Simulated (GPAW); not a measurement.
# How BaZrO3 absorbs and reflects light, part 2 of 2

Wanted: where BaZrO3 starts to absorb, how strongly, and its refractive index.

GPAW 26.7.0; DFT, PBE, plane-wave PAW (GPAW data sets), scalar-relativistic, RPA, optical limit.

So far. Step 2 (Ground state): There is a gap, 3.31 eV on this mesh (points off the mesh can give less), so no carriers' term is needed.

### 4. Dielectric function, RPA

Local fields let the induced charge screen the field inside the cell, which as a rule lowers ε, most along directions where the density is uneven.

This step: DFT, PBE, plane-wave PAW (GPAW data sets), scalar-relativistic, RPA, optical limit (GPAW 26.7.0).

df.py

```python
from gpaw.response.df import DielectricFunction

df = DielectricFunction('full.gpw', frequencies={'type': 'nonlinear', 'domega0': 0.03, 'omega2': 8},
                        ecut=60,
                        eta=0.1,
                        nbands=46,
                        txt='df.txt')
for direction in ['x']:
    df.get_dielectric_function(xc='RPA', direction=direction, filename=f'df_{direction}.csv')
```

Command:

```sh
OMP_NUM_THREADS=1 python df.py
```

What it wrote:

```text
Using integrator: PointIntegrator
NonLinearFrequencyDescriptor(from 0.000 to 73.623 eV, 511 points)
Nonperiodic BCs:  [False False False]
Using integrator: PointIntegrator
NonLinearFrequencyDescriptor(from 0.000 to 73.623 eV, 511 points)
Nonperiodic BCs:  [False False False]

Calculating chi0 body with:
    Ground state adapter containing:
    Number of spins: 1
    Number of kpoints: 512
    Number of irreducible kpoints: 35
    Number of completely occupied states: 20
    Number of partially occupied states: 20

    Linear response parametrization:
    q_c: [0.0, 0.0, 0.0]
    Number of frequency points: 511
    Planewave cutoff: 60.0
    Number of bands: 46
    Number of planewaves: 81
    Broadening (eta): 0.1

Integrating chi0 body.

Symmetries of q_c:
    Direct symmetries (Uq -> q): 48
    Indirect symmetries (TUq -> q): 0
In total 48 allowed symmetries.

35 groups of equivalent kpoints. 93.1640625% reduction.

Integral kind: spectral function

Calculating chi0 optical extensions with:
    Ground state adapter containing:
    Number of spins: 1
    Number of kpoints: 512
    Number of irreducible kpoints: 35
    Number of completely occupied states: 20
    Number of partially occupied states: 20

    Linear response parametrization:
    Number of frequency points: 511
    Planewave cutoff: 60.0
    Number of bands: 46
    Number of planewaves: 81
    Broadening (eta): 0.1
Integrating chi0 head and wings.

Symmetries of q_c:
    Direct symmetries (Uq -> q): 48
    Indirect symmetries (TUq -> q): 0
In total 48 allowed symmetries.

35 groups of equivalent kpoints. 93.1640625% reduction.

Integral kind: spectral function wings
```

Elapsed: 17 s, on 1 thread of Arm Neoverse V1, shared host; peak memory 0.45 GiB.

Numbers from this step:

| Item | Value |
| --- | --- |
| electronic dielectric constant ε∞, mean over x, y and z (by symmetry where fewer were run) | 4.531 |
| main peak of Im epsilon, first axis | 6.318 eV |
| centre of weight of the strongest loss peak in the window | 12.88 eV |

Some rows of df_x.csv (energy; Re and Im without local fields; Re and Im with them):

```text
0.000000, 4.775908, 0.000000, 4.531171, 0.000000
0.555532, 4.797959, 0.008023, 4.551820, 0.007510
1.143969, 4.872342, 0.017581, 4.621410, 0.016437
1.768324, 5.020656, 0.030762, 4.759891, 0.028680
2.431988, 5.291060, 0.053179, 5.011304, 0.049292
3.138794, 5.833689, 0.118230, 5.510963, 0.108012
3.893091, 6.870686, 0.641568, 6.452391, 0.561837
4.699832, 7.273206, 3.832073, 7.037969, 3.380559
5.564682, 6.298085, 4.814783, 6.356807, 4.336608
6.494155, 1.399921, 5.556186, 1.517090, 6.440459
7.495775, 5.078231, 3.811621, 4.471929, 3.621735
8.578281, 2.302532, 4.138904, 1.981221, 3.781615
9.751884, 0.272661, 5.188149, 0.309051, 5.026282
11.028587, -1.012523, 1.907468, -1.274314, 1.933284
12.422601, 0.166846, 1.097518, -0.179660, 1.126541
13.950874, 1.340373, 1.531331, 0.668686, 1.387957
15.633783, 2.021375, 1.833058, 1.110581, 1.127481
17.496047, 1.276577, 3.087858, 0.729971, 1.597273
19.567954, -1.575438, 1.999226, 1.165120, 1.324543
```

Values under the direct gap are tails of Lorentzian lines. Im ε, E ∥ x against photon energy; read off at these points:

| photon energy (eV) | Im ε, E ∥ x |
| --- | --- |
| 0.00 | 0 |
| 0.50 | 0.00674 |
| 1.00 | 0.0141 |
| 1.50 | 0.0229 |
| 2.00 | 0.0346 |
| 2.50 | 0.0523 |
| 3.00 | 0.0875 |
| 3.50 | 0.311 |
| 4.00 | 0.736 |
| 4.50 | 1.76 |
| 4.75 | 3.37 |
| 5.00 | 2.47 |
| 5.50 | 4.64 |
| 6.00 | 5.73 |
| 6.33 | 8.36 |
| 6.50 | 6.36 |
| 7.00 | 3.58 |
| 7.50 | 3.66 |
| 7.85 | 6.65 |
| 8.00 | 5.75 |
| 8.50 | 3.84 |
| 9.00 | 4.95 |
| 9.50 | 5.90 |
| 10.00 | 4.98 |
| 10.50 | 3.85 |
| 11.00 | 1.99 |
| 11.50 | 1.51 |
| 12.00 | 1.25 |
| 12.50 | 0.963 |
| 13.00 | 0.950 |
| 13.50 | 1.44 |
| 14.00 | 1.36 |
| 14.50 | 1.04 |
| 15.00 | 0.970 |
| 15.50 | 1.05 |
| 16.00 | 1.20 |
| 16.50 | 1.33 |
| 17.00 | 1.47 |
| 17.50 | 1.59 |
| 18.00 | 1.26 |
| 18.50 | 1.50 |
| 19.00 | 1.10 |
| 19.50 | 1.29 |
| 20.00 | 1.43 |
| 20.50 | 1.69 |

The Re ε, E ∥ x by photon energy:

photon energy (eV), Re ε, E ∥ x and a bar from the least value:
```
      0.0       4.53 #####################
      0.5       4.55 #####################
      1.0       4.60 ######################
      1.5       4.69 ######################
      2.0       4.83 ######################
      2.5       5.05 #######################
      3.0       5.38 ########################
      3.5       5.90 ##########################
      4.0       6.62 ############################
      4.5       7.21 ##############################
      5.0       6.10 ##########################
      5.5       6.64 ############################
      6.0       6.60 ############################
      6.5       1.52 ############
      7.0       1.86 #############
      7.5       4.50 #####################
      8.0       1.72 ############
      8.5       1.67 ############
      9.0       2.19 ##############
      9.5       0.59 #########
     10.0      -0.22 ######
     10.5      -2.08 
     11.0      -1.33 ##
     11.5      -0.73 ####
     12.0      -0.19 ######
     12.5      -0.07 #######
     13.0       0.69 #########
     13.5       0.65 #########
     14.0       0.63 #########
     14.5       0.57 #########
     15.0       0.71 #########
     15.5       1.11 ##########
     16.0       1.01 ##########
     16.5       1.15 ##########
     17.0       1.14 ##########
     17.5       0.73 #########
     18.0       0.90 ##########
     18.5       0.83 #########
     19.0       0.98 ##########
     19.5       1.13 ##########
     20.0       1.25 ###########
     20.5       1.30 ###########
```

The Im ε, E ∥ x has structure finer than the step of the table below, so its rows give means over 1 eV, whole bins alone (the curve runs from 0 to 21.0 eV). Peaks (eV: height): without local fields 4.7: 3.83, 6.3: 8.21, 7.8: 6.89, 9.5: 6.24, 19.1: 3.52; with local fields 4.7: 3.38, 6.3: 8.37, 7.8: 6.67, 9.5: 5.96.

Values under the direct gap are tails of Lorentzian lines. The Im ε, E ∥ x by photon energy; means over each step:

| photon energy (eV) | without local fields | with local fields |
| --- | --- | --- |
| 1 | 0.0153 | 0.0143 |
| 2 | 0.0382 | 0.0356 |
| 3 | 0.126 | 0.115 |
| 4 | 1.01 | 0.877 |
| 5 | 3.38 | 2.97 |
| 6 | 6.16 | 6.00 |
| 7 | 3.69 | 4.04 |
| 8 | 5.41 | 5.17 |
| 9 | 5.26 | 4.89 |
| 10 | 5.03 | 4.96 |
| 11 | 2.13 | 2.19 |
| 12 | 1.25 | 1.26 |
| 13 | 1.05 | 1.03 |
| 14 | 1.39 | 1.27 |
| 15 | 1.32 | 1.00 |
| 16 | 2.09 | 1.20 |
| 17 | 2.89 | 1.49 |
| 18 | 3.36 | 1.36 |
| 19 | 3.18 | 1.22 |
| 20 | 1.52 | 1.47 |

Table of refractive index n and extinction k by photon energy:

```
photon energy (eV)      n        k
               0.0   2.13        0
               0.5   2.13  0.00158
               1.0   2.14  0.00329
               1.5   2.17  0.00529
               2.0   2.20  0.00787
               2.5   2.25   0.0116
               3.0   2.32   0.0189
               3.5   2.43   0.0639
               4.0   2.58    0.143
               4.5   2.71    0.326
               5.0   2.52    0.491
               5.5   2.71    0.854
               6.0   2.77     1.04
               6.5   2.01     1.58
               7.0   1.72     1.04
               7.5   2.27    0.807
               8.0   1.97     1.46
               8.5   1.71     1.12
               9.0   1.95     1.27
               9.5   1.81     1.63
              10.0   1.54     1.61
              10.5   1.07     1.80
              11.0  0.728     1.36
              11.5  0.689     1.10
              12.0  0.730    0.853
              12.5  0.671    0.718
              13.0  0.967    0.491
              13.5   1.06    0.684
              14.0   1.03    0.660
              14.5  0.936    0.555
              15.0  0.980    0.495
              15.5   1.15    0.458
              16.0   1.14    0.528
              16.5   1.21    0.553
              17.0   1.22    0.599
              17.5   1.11    0.715
              18.0   1.11    0.570
              18.5   1.13    0.664
              19.0   1.11    0.497
              19.5   1.19    0.541
              20.0   1.26    0.569
              20.5   1.31    0.646
```

The reflectivity at normal incidence, E ∥ x by photon energy; read off at these points:

```csv
photon energy (eV),"reflectivity at normal incidence, E ∥ x (%)"
0.00,13.0
0.50,13.1
1.00,13.2
1.50,13.6
2.00,14.0
2.50,14.7
3.00,15.8
3.50,17.4
4.00,19.6
4.50,21.8
4.65,23.8
5.00,20.2
5.50,25.3
6.00,27.5
6.33,33.4
6.50,30.5
7.00,18.9
7.50,19.9
7.85,29.5
8.00,28.1
8.50,20.5
9.00,24.4
9.50,31.5
10.00,31.9
10.50,43.1
10.59,45.1
11.00,40.0
11.50,32.1
12.00,21.5
12.42,21.3
12.50,18.9
13.00,5.90
13.50,10.0
14.00,9.55
14.50,7.70
15.00,5.92
15.50,4.81
16.00,6.14
16.50,6.74
17.00,7.70
17.50,10.5
18.00,7.06
18.50,9.21
19.00,5.52
19.50,6.46
20.00,7.20
20.50,8.93
```

Optical constants at common wavelengths, from n + ik = √ε:

```
wavelength (nm)     n      k  R (%)     1/α
           1550  2.14  0.003   13.2   48 µm
           1064  2.15  0.004   13.3   22 µm
            800  2.17  0.006   13.6   12 µm
            450  2.28  0.015   15.2  2.5 µm
            405  2.33  0.020   16.0  1.6 µm
            308  2.58  0.148   19.7  165 nm
            193  2.22  1.683   32.7  9.1 nm
```

Below the direct gap, k and the depth come from the tails of the Lorentzian lines, not from transitions.

Rows near the edge hang on the gap, which this functional as a rule makes too small, and phonon-assisted absorption is left out.

### 5. Outcome

| Item | Value |
| --- | --- |
| electronic dielectric constant ε∞, mean over x, y and z (by symmetry where fewer were run) (RPA) | 4.53 |
| main peak of Im epsilon, first axis | 6.32 eV |
| centre of weight of the strongest loss peak in the window, first axis | 12.9 eV |

What this shows: At this level (PBE, RPA) BaZrO3 has ε∞ = 4.53 and n = 2.14 at 1550 nm, and Im ε peaks at 6.3 eV. On the mesh the gap is 3.20 eV and the least direct gap 3.40 eV, so on this mesh the band edges lie at different points. Local fields change the static value along x from 4.78 to 4.53 (-5 %). Distinct maxima of Im ε, read by a parabola through the highest points, lie at 6.32 eV (8.4), 7.83 eV (6.7), 9.48 eV (6.0) and 10.14 eV (5.4). Excitons and phonon-assisted transitions are missing; PBE gaps are as a rule too small, which pulls the onset down and ε∞ up. Spin-orbit coupling is left out although heavy atoms are present. The sum runs over mesh points, so small or evenly spaced maxima can still be ripples of the mesh. The curves end at 21 eV, about where the summed bands run out. In this version of GPAW the matrix elements of the optical limit are incomplete, which can lower ε − 1 by up to a tenth where first-row anions or d states rule, and shift it by more in d metals.

[Machine, clock and banner lines and Python warnings are left out of the logs.]

[Logs are printed without paths, hosts, clocks, repeated set-up lines and the standing remarks that a program may print on its own settings, such as how far it seeks lower states.]

[Hosts, paths, dates, database ids (printed as entryN), source tags and the programs' standing remarks are cut or masked in the printed files.]
